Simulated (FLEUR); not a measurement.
# Magnetic state of FeClO from several starts, part 2 of 2

A self-consistent run ends on one state, which hangs on the start. Several orders of FeClO are started in FLEUR and their energies compared.

FLEUR MaX-R8.1; PBE with U = 4.5 eV on Fe d; all-electron FLAPW, Dirac cores, scalar-relativistic bands.

So far, largest spin moment in the muffin-tin sphere (μB): step 2 (start 1: ferro ++) 4.19; step 3 (order 2, typed as antiferro +-) 4.17; step 4 (start 3: antiferro q=(1/2,0,0) +-+-) 4.15.

The database entry behind the starting cell differs from later determinations by our own check (an axis about 3.3 % short against later determinations), so it need not match the best structure at ambient conditions.

## Step 5: Start 4: antiferro q=(0,1/2,0) +-+-

Reversing part of the moments tests the sign of the couplings between them.

The cell is doubled to 12 atoms to hold this order. The mesh is halved along the doubled vector, so that both cells sample the same points. The k list default-1 (kpts.xml, not shown) is a Γ-centred 8×3×4 mesh.

inp.xml

```
<?xml version="1.0" encoding="UTF-8" standalone="no"?>
<fleurInput fleurInputVersion="0.39">
   <comment>
      FeClO
   </comment>
   <calculationSetup>
      <cutoffs Kmax="4.4" Gmax="13.2" GmaxXC="13.2" numbands="0"/>
      <scfLoop itmax="120" minDistance="0.0001" maxIterBroyd="15" imix="Anderson" alpha="0.05" precondParam="0.0" spinf="2.0" sdNocoIR="T"/>
      <coreElectrons ctail="T" frcor="F" kcrel="0" coretail_lmax="0"/>
      <xcFunctional name="pbe" relativisticCorrections="F"/>
      <magnetism jspins="2"/>
      <soc l_soc="F" theta="0.0" phi="0.0" spav="F"/>
      <expertModes spex="0" secvar="F"/>
      <geometryOptimization l_f="F" forcealpha="1.0" forcemix="BFGS" epsdisp="0.00001" epsforce="0.00001"/>
      <ldaU l_linMix="F" mixParam="0.05" spinf="1.0"/>
   </calculationSetup>
   <cell>
      <bzIntegration valenceElectrons="116.0" mode="hist" fermiSmearingEnergy="0.00183747">
         <kPointListSelection listName="default-1"/>
         <xi:include xmlns:xi="http://www.w3.org/2001/XInclude" href="kpts.xml"> </xi:include>
      </bzIntegration>
      <xi:include xmlns:xi="http://www.w3.org/2001/XInclude" href="sym.xml"> </xi:include>
      <bulkLattice scale="1.0">
         <bravaisMatrix>
            <row-1>    6.2360962111799996     0.0000000000000000     0.0000000000000000</row-1>
            <row-2>    0.0000000000000000    14.1729459344999995     0.0000000000000000</row-2>
            <row-3>    0.0000000000000000     0.0000000000000000    14.4564048531899996</row-3>
         </bravaisMatrix>
      </bulkLattice>
   </cell>
   <atomSpecies>
      <species name="Iron (Fe) 4.001" element="Fe" atomicNumber="26">
         <mtSphere radius="2.21" gridPoints="731" logIncrement="0.017"/>
         <atomicCutoffs lmax="8" lnonsphr="6"/>
         <electronConfig flipSpins="F">
            <coreConfig>(1s1/2) (2s1/2) (2p1/2) (2p3/2)</coreConfig>
            <valenceConfig>(3s1/2) (3p1/2) (3p3/2) (4s1/2) (3d3/2) (3d5/2)</valenceConfig>
            <stateOccupation state="(3d3/2)" spinUp="2.0" spinDown="0.4"/>
            <stateOccupation state="(3d5/2)" spinUp="3.0" spinDown="0.6"/>
         </electronConfig>
         <energyParameters s="4" p="4" d="3" f="4"/>
         <ldaU l="2" U="4.5" J="0.0" l_amf="F"/>
         <lo type="SCLO" l="0" n="3" eDeriv="0"/>
         <lo type="SCLO" l="1" n="3" eDeriv="0"/>
      </species>
      <species name="Iron (Fe) -4.001" element="Fe" atomicNumber="26">
         <mtSphere radius="2.21" gridPoints="731" logIncrement="0.017"/>
         <atomicCutoffs lmax="8" lnonsphr="6"/>
         <electronConfig flipSpins="F">
            <coreConfig>(1s1/2) (2s1/2) (2p1/2) (2p3/2)</coreConfig>
            <valenceConfig>(3s1/2) (3p1/2) (3p3/2) (4s1/2) (3d3/2) (3d5/2)</valenceConfig>
            <stateOccupation state="(3d3/2)" spinUp="0.4" spinDown="2.0"/>
            <stateOccupation state="(3d5/2)" spinUp="0.6" spinDown="3.0"/>
         </electronConfig>
         <energyParameters s="4" p="4" d="3" f="4"/>
         <ldaU l="2" U="4.5" J="0.0" l_amf="F"/>
         <lo type="SCLO" l="0" n="3" eDeriv="0"/>
         <lo type="SCLO" l="1" n="3" eDeriv="0"/>
      </species>
      <species name="Chlorine (Cl)" element="Cl" atomicNumber="17">
         <mtSphere radius="2.01" gridPoints="665" logIncrement="0.017"/>
         <atomicCutoffs lmax="8" lnonsphr="6"/>
         <electronConfig flipSpins="F">
            <coreConfig>(1s1/2) (2s1/2) (2p1/2) (2p3/2)</coreConfig>
            <valenceConfig>(3s1/2) (3p1/2) (3p3/2)</valenceConfig>
            <stateOccupation state="(3p1/2)" spinUp="0.833333" spinDown="0.833333"/>
            <stateOccupation state="(3p3/2)" spinUp="1.666667" spinDown="1.666667"/>
         </electronConfig>
         <energyParameters s="3" p="3" d="3" f="4"/>
      </species>
      <species name="Oxygen (O)" element="O" atomicNumber="8">
         <mtSphere radius="1.25" gridPoints="415" logIncrement="0.025"/>
         <atomicCutoffs lmax="6" lnonsphr="4"/>
         <electronConfig flipSpins="F">
            <coreConfig>(1s1/2)</coreConfig>
            <valenceConfig>(2s1/2) (2p1/2) (2p3/2)</valenceConfig>
            <stateOccupation state="(2p1/2)" spinUp="0.666667" spinDown="0.666667"/>
            <stateOccupation state="(2p3/2)" spinUp="1.333333" spinDown="1.333333"/>
         </electronConfig>
         <energyParameters s="2" p="2" d="3" f="4"/>
      </species>
   </atomSpecies>
   <atomGroups>
      <atomGroup species="Iron (Fe) 4.001">
         <relPos label="                   1">-1.000/4.000 1.000/8.000 .0970000000</relPos>
         <relPos label="                   3">1.000/4.000 -1.000/8.000 -.0970000000</relPos>
         <force calculate="T" relaxXYZ="TTT"/>
      </atomGroup>
      <atomGroup species="Iron (Fe) -4.001">
         <relPos label="                   2">-1.000/4.000 -3.000/8.000 .0970000000</relPos>
         <relPos label="                   4">1.000/4.000 3.000/8.000 -.0970000000</relPos>
         <force calculate="T" relaxXYZ="TTT"/>
      </atomGroup>
      <atomGroup species="Chlorine (Cl)">
         <relPos label="                   5">1.000/4.000 1.000/8.000 .3050000000</relPos>
         <relPos label="                   7">-1.000/4.000 -1.000/8.000 -.3050000000</relPos>
         <force calculate="T" relaxXYZ="TTT"/>
      </atomGroup>
      <atomGroup species="Chlorine (Cl)">
         <relPos label="                   6">1.000/4.000 -3.000/8.000 .3050000000</relPos>
         <relPos label="                   8">-1.000/4.000 3.000/8.000 -.3050000000</relPos>
         <force calculate="T" relaxXYZ="TTT"/>
      </atomGroup>
      <atomGroup species="Oxygen (O)">
         <relPos label="                   9">1.000/4.000 1.000/8.000 -.0830000000</relPos>
         <relPos label="                  11">-1.000/4.000 -1.000/8.000 .0830000000</relPos>
         <force calculate="T" relaxXYZ="TTT"/>
      </atomGroup>
      <atomGroup species="Oxygen (O)">
         <relPos label="                  10">1.000/4.000 -3.000/8.000 -.0830000000</relPos>
         <relPos label="                  12">-1.000/4.000 3.000/8.000 .0830000000</relPos>
         <force calculate="T" relaxXYZ="TTT"/>
      </atomGroup>
   </atomGroups>
   <output dos="F" band="F" slice="F">
      <bandDOS minEnergy="-.5*Htr" maxEnergy="0.5*Htr" sigma="0.015" storeEVData="T"/>
      <plotting iplot="0" polar="F">
         <plot TwoD="T" vec1="  1.0  0.0  0.0" vec2="  0.0  1.0  0.0" vec3="  0.0  0.0  1.0" zero="  0.0  0.0  0.0" file="plot"/>
      </plotting>
      <moessbauerParams electricFieldGradient="F" isomerShift="F" coreHyperfine="F" valenceHyperfine="F"/>
   </output>
</fleurInput>
```

crystal.txt

```
FeClO
&input film=F cartesian=F /
3.30000000000  0.00000000000  0.00000000000
0.00000000000  7.50000000000  0.00000000000
0.00000000000  0.00000000000  7.65000000000
1.8897261246
1.0 1.0 1.0

12
26 0.00000000000  0.25000000000  0.09700000000 : 4.001
26 0.00000000000  0.75000000000  0.09700000000 : -4.001
26 0.50000000000  0.00000000000  0.90300000000 : 4.001
26 0.50000000000  0.50000000000  0.90300000000 : -4.001
17 0.50000000000  0.25000000000  0.30500000000
17 0.50000000000  0.75000000000  0.30500000000
17 0.00000000000  0.00000000000  0.69500000000
17 0.00000000000  0.50000000000  0.69500000000
8 0.50000000000  0.25000000000  0.91700000000
8 0.50000000000  0.75000000000  0.91700000000
8 0.00000000000  0.00000000000  0.08300000000
8 0.00000000000  0.50000000000  0.08300000000

&kpt div1=8 div2=3 div3=4 gamma=T /
```

On the command line:

```sh
$ OMP_NUM_THREADS=1 inpgen -f crystal.txt > inpgen.log  # inp.xml is then edited as shown
$ OMP_NUM_THREADS=1 mpirun -n 4 fleur_MPI > fleur.log
```

It took 6.8 min on 4 MPI ranks of AMD EPYC 9R45, shared host; peak memory 1.1 GiB.

This step gave:

```
free energy                                                       : -196953.8297 eV
program's band gap on this mesh (in a metal only a level spacing) : 1.745 eV
magnetization                                                     : 0 μB
final state                                                       : antiferromagnetic
largest moment                                                    : 4.107 μB
```

It lies 134 meV a seeded atom under the first start, and its largest moment is 4.11 μB against 4.19 μB.

## Step 6: Start 5: no spin polarisation

A spinless run shows what the cell costs with no moments; under a U that can hold a penalty on part-filled orbitals beside the lost exchange.

The k list default-1 (kpts.xml, not shown) is a Γ-centred 8×6×4 mesh.

inp.xml

```
<?xml version="1.0" encoding="UTF-8" standalone="no"?>
<fleurInput fleurInputVersion="0.39">
   <comment>
      FeClO
   </comment>
   <calculationSetup>
      <cutoffs Kmax="4.4" Gmax="13.2" GmaxXC="13.2" numbands="0"/>
      <scfLoop itmax="120" minDistance="0.0001" maxIterBroyd="15" imix="Anderson" alpha="0.05" precondParam="0.0" spinf="2.0" sdNocoIR="T"/>
      <coreElectrons ctail="T" frcor="F" kcrel="0" coretail_lmax="0"/>
      <xcFunctional name="pbe" relativisticCorrections="F"/>
      <magnetism jspins="1"/>
      <soc l_soc="F" theta="0.0" phi="0.0" spav="F"/>
      <expertModes spex="0" secvar="F"/>
      <geometryOptimization l_f="F" forcealpha="1.0" forcemix="BFGS" epsdisp="0.00001" epsforce="0.00001"/>
      <ldaU l_linMix="F" mixParam="0.05" spinf="1.0"/>
   </calculationSetup>
   <cell>
      <bzIntegration valenceElectrons="58.0" mode="hist" fermiSmearingEnergy="0.00183747">
         <kPointListSelection listName="default-1"/>
         <xi:include xmlns:xi="http://www.w3.org/2001/XInclude" href="kpts.xml"> </xi:include>
      </bzIntegration>
      <xi:include xmlns:xi="http://www.w3.org/2001/XInclude" href="sym.xml"> </xi:include>
      <bulkLattice scale="1.0">
         <bravaisMatrix>
            <row-1>    6.2360962111799996     0.0000000000000000     0.0000000000000000</row-1>
            <row-2>    0.0000000000000000     7.0864729672499998     0.0000000000000000</row-2>
            <row-3>    0.0000000000000000     0.0000000000000000    14.4564048531899996</row-3>
         </bravaisMatrix>
      </bulkLattice>
   </cell>
   <atomSpecies>
      <species name="Iron (Fe)" element="Fe" atomicNumber="26">
         <mtSphere radius="2.21" gridPoints="731" logIncrement="0.017"/>
         <atomicCutoffs lmax="8" lnonsphr="6"/>
         <electronConfig flipSpins="F">
            <coreConfig>(1s1/2) (2s1/2) (2p1/2) (2p3/2)</coreConfig>
            <valenceConfig>(3s1/2) (3p1/2) (3p3/2) (4s1/2) (3d3/2) (3d5/2)</valenceConfig>
            <stateOccupation state="(3d3/2)" spinUp="1.200000" spinDown="1.200000"/>
            <stateOccupation state="(3d5/2)" spinUp="1.800000" spinDown="1.800000"/>
         </electronConfig>
         <energyParameters s="4" p="4" d="3" f="4"/>
         <ldaU l="2" U="4.5" J="0.0" l_amf="F"/>
         <lo type="SCLO" l="0" n="3" eDeriv="0"/>
         <lo type="SCLO" l="1" n="3" eDeriv="0"/>
      </species>
      <species name="Chlorine (Cl)" element="Cl" atomicNumber="17">
         <mtSphere radius="2.01" gridPoints="665" logIncrement="0.017"/>
         <atomicCutoffs lmax="8" lnonsphr="6"/>
         <electronConfig flipSpins="F">
            <coreConfig>(1s1/2) (2s1/2) (2p1/2) (2p3/2)</coreConfig>
            <valenceConfig>(3s1/2) (3p1/2) (3p3/2)</valenceConfig>
            <stateOccupation state="(3p1/2)" spinUp="0.833333" spinDown="0.833333"/>
            <stateOccupation state="(3p3/2)" spinUp="1.666667" spinDown="1.666667"/>
         </electronConfig>
         <energyParameters s="3" p="3" d="3" f="4"/>
      </species>
      <species name="Oxygen (O)" element="O" atomicNumber="8">
         <mtSphere radius="1.25" gridPoints="415" logIncrement="0.025"/>
         <atomicCutoffs lmax="6" lnonsphr="4"/>
         <electronConfig flipSpins="F">
            <coreConfig>(1s1/2)</coreConfig>
            <valenceConfig>(2s1/2) (2p1/2) (2p3/2)</valenceConfig>
            <stateOccupation state="(2p1/2)" spinUp="0.666667" spinDown="0.666667"/>
            <stateOccupation state="(2p3/2)" spinUp="1.333333" spinDown="1.333333"/>
         </electronConfig>
         <energyParameters s="2" p="2" d="3" f="4"/>
      </species>
   </atomSpecies>
   <atomGroups>
      <atomGroup species="Iron (Fe)">
         <relPos label="                   1">-1.000/4.000 1.000/4.000 .0970000000</relPos>
         <relPos label="                   2">1.000/4.000 -1.000/4.000 -.0970000000</relPos>
         <force calculate="T" relaxXYZ="TTT"/>
      </atomGroup>
      <atomGroup species="Chlorine (Cl)">
         <relPos label="                   3">1.000/4.000 1.000/4.000 .3050000000</relPos>
         <relPos label="                   4">-1.000/4.000 -1.000/4.000 -.3050000000</relPos>
         <force calculate="T" relaxXYZ="TTT"/>
      </atomGroup>
      <atomGroup species="Oxygen (O)">
         <relPos label="                   5">1.000/4.000 1.000/4.000 -.0830000000</relPos>
         <relPos label="                   6">-1.000/4.000 -1.000/4.000 .0830000000</relPos>
         <force calculate="T" relaxXYZ="TTT"/>
      </atomGroup>
   </atomGroups>
   <output dos="F" band="F" slice="F">
      <bandDOS minEnergy="-.5*Htr" maxEnergy="0.5*Htr" sigma="0.015" storeEVData="T"/>
      <plotting iplot="0" polar="F">
         <plot TwoD="T" vec1="  1.0  0.0  0.0" vec2="  0.0  1.0  0.0" vec3="  0.0  0.0  1.0" zero="  0.0  0.0  0.0" file="plot"/>
      </plotting>
      <moessbauerParams electricFieldGradient="F" isomerShift="F" coreHyperfine="F" valenceHyperfine="F"/>
   </output>
</fleurInput>
```

crystal.txt

```
FeClO
&input film=F cartesian=F /
3.30000000000  0.00000000000  0.00000000000
0.00000000000  3.75000000000  0.00000000000
0.00000000000  0.00000000000  7.65000000000
1.8897261246
1.0 1.0 1.0

6
26 0.00000000000  0.50000000000  0.09700000000
26 0.50000000000  0.00000000000  0.90300000000
17 0.50000000000  0.50000000000  0.30500000000
17 0.00000000000  0.00000000000  0.69500000000
8 0.50000000000  0.50000000000  0.91700000000
8 0.00000000000  0.00000000000  0.08300000000

&kpt div1=8 div2=6 div3=4 gamma=T /
```

Wall time 86 s (4 MPI ranks); peak memory 0.4 GiB; 5.7 min of CPU time.

This step gave:

| Property | Result |
| --- | --- |
| free energy | -98472.5210 eV |
| program's band gap on this mesh (in a metal only a level spacing) | 0.001589 eV |
| final state | non-magnetic (no spin polarisation) |

It lies 2063 meV a seeded atom over the first start.

## Step 7: Energies of the orders

Free energies are divided by the number of seeded atoms, so that cells of unlike size compare. Wavevectors q in the names are fractions of the primitive cell's reciprocal vectors.

Orders:

```
                     start        final state  typed order kept  energy over the lowest (meV a seeded atom)  largest sphere moment (μB)  net moment (μB a primitive cell)  mesh matched  CPU time (s)
                  ferro ++      ferromagnetic               yes                                       134.3                       4.192                                10           yes         448.9
              antiferro +-  antiferromagnetic               yes                                       129.3                        4.17                                 0           yes          1141
antiferro q=(1/2,0,0) +-+-  antiferromagnetic               yes                                       95.92                       4.155                                 0           yes          1656
antiferro q=(0,1/2,0) +-+-  antiferromagnetic               yes                                           0                       4.107                                 0           yes          1622
      no spin polarisation       non-magnetic                 -                                        2197                           0                                 0           yes         344.4
```

## Step 8: Outcome

```
lowest state found                                                       : antiferromagnetic (typed antiferro q=(0,1/2,0) +-+-)
largest site spin moment                                                 : 4.11 μB
next finished state                                                      : antiferromagnetic, 95.9 meV a seeded atom higher
spinless run over the lowest (under a U no clean measure of the moments) : 2197 meV a seeded atom
```

In words: The lowest state found is antiferromagnetic, reached from the start antiferro q=(0,1/2,0) +-+-, with moments up to 4.11 μB. The next finished state costs 96 meV a seeded atom. Under a U a spinless run can be left with part-filled orbitals, which the U penalises, or fall into a low-spin state, so its energy is no clean measure of what the moments gain. This is the lowest of 5 finished starts, no proof of the ground state.

[Logs and program files are shortened in this print: banners, set-up blocks, solver, clock and traceback lines can be left out without a mark of their own.]

[Logs are printed without paths, hosts, clocks, repeated set-up lines and the standing remarks that a program may print on its own settings, such as how far it seeks lower states.]

[Hosts, paths, dates, database ids (printed as entryN), source tags and the programs' standing remarks are cut or masked in the printed files.]

[Where a cell is said to come from a database of computed structures, the database is the Materials Project.]
